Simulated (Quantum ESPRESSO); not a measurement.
# Calculated records

Some values are withheld and marked by numbers in brackets.

```
! title: MgO (Periclase): modes at Γ and the response to a field
! method: DFT PBEsol, scalar-relativistic, plane waves, PseudoDojo norm-conserving pseudopotentials
! program: Quantum ESPRESSO 7.5
! settings of one run: cutoff 92 Ry, 12×12×12 k-mesh, fixed occupations, response threshold 1.00e-18, field response on, q point (0, 0, 0)
! notes: The database entry behind the starting cell differs from later determinations by our own check (about 0.1 % long). These are harmonic frequencies at zero temperature: anharmonic shifts and linewidths and thermal expansion are left out.
! space group after relaxation: Fm-3m
! volume per atom: 9.35 Å³
! gap on the k-mesh: 4.65 eV
! highest optical zone-centre mode (no LO-TO term): 386.7 cm⁻¹
! highest mode moved by the LO-TO term: [1]
! mean high-frequency dielectric constant: 3.23
! largest Born charge in size (third of the trace): 1.99 e
! mean static dielectric constant: 10.4
! imaginary optical modes at the zone centre (no q mesh in this session): none
CELL_PARAMETERS angstrom
-2.10704 0.00000 2.10704
0.00000 2.10704 2.10704
-2.10704 2.10704 0.00000
ATOMIC_POSITIONS crystal
Mg 0.00000 0.00000 0.00000
O 0.50000 0.50000 0.50000
```

Fill in the bracketed values.

[1] highest mode moved by the LO-TO term (MgO (Periclase)): 694.2 cm⁻¹. Along the directions run, the highest mode that the macroscopic field moves lies at 694 cm⁻¹.

Wall times in the study that this comes from, which may hold more runs than are used here (PBEsol, MgO, 2 atoms), on shared hosts:

| program | run | k-mesh | cutoff | hardware | runs | wall time |
| --- | --- | --- | --- | --- | --- | --- |
| Quantum ESPRESSO's pw.x | SCF | 8×8×8 | 92 Ry | 4 MPI ranks of Intel Xeon Platinum 8259CL at 2.50GHz (Skylake/Cascade Lake) | 1 | 3.9 s |
| Quantum ESPRESSO's pw.x | cell relaxation | 10×10×10 | 110 Ry | 4 MPI ranks of Intel Xeon Platinum 8259CL at 2.50GHz (Skylake/Cascade Lake) | 1 | 22 s |
| Quantum ESPRESSO's pw.x | SCF | 12×12×12 | 92 Ry | 4 MPI ranks of Intel Xeon Platinum 8259CL at 2.50GHz (Skylake/Cascade Lake) | 6 | 7.3 to 14 s each |
| Quantum ESPRESSO's ph.x | phonons by linear response | 12×12×12 | 92 Ry | 4 MPI ranks of Intel Xeon Platinum 8259CL at 2.50GHz (Skylake/Cascade Lake) | 5 | 2 to 2.1 min each |
| Quantum ESPRESSO's dynmat.x | zone-centre modes, IR and Raman | 12×12×12 | 92 Ry | 1 thread of Intel Xeon Platinum 8259CL at 2.50GHz (Skylake/Cascade Lake) | 2 | 0.62 to 0.65 s each |

Each time is that of one step. Some steps read the files of earlier runs, which need not all be listed here.

[Host names and launcher messages were left out of these logs when they were recorded.]

[Logs are printed without paths, hosts, clocks, repeated set-up lines and the standing remarks that a program may print on its own settings, such as how far it seeks lower states.]

[Hosts, paths, dates, database ids (printed as entryN), source tags and the programs' standing remarks are cut or masked in the printed files.]
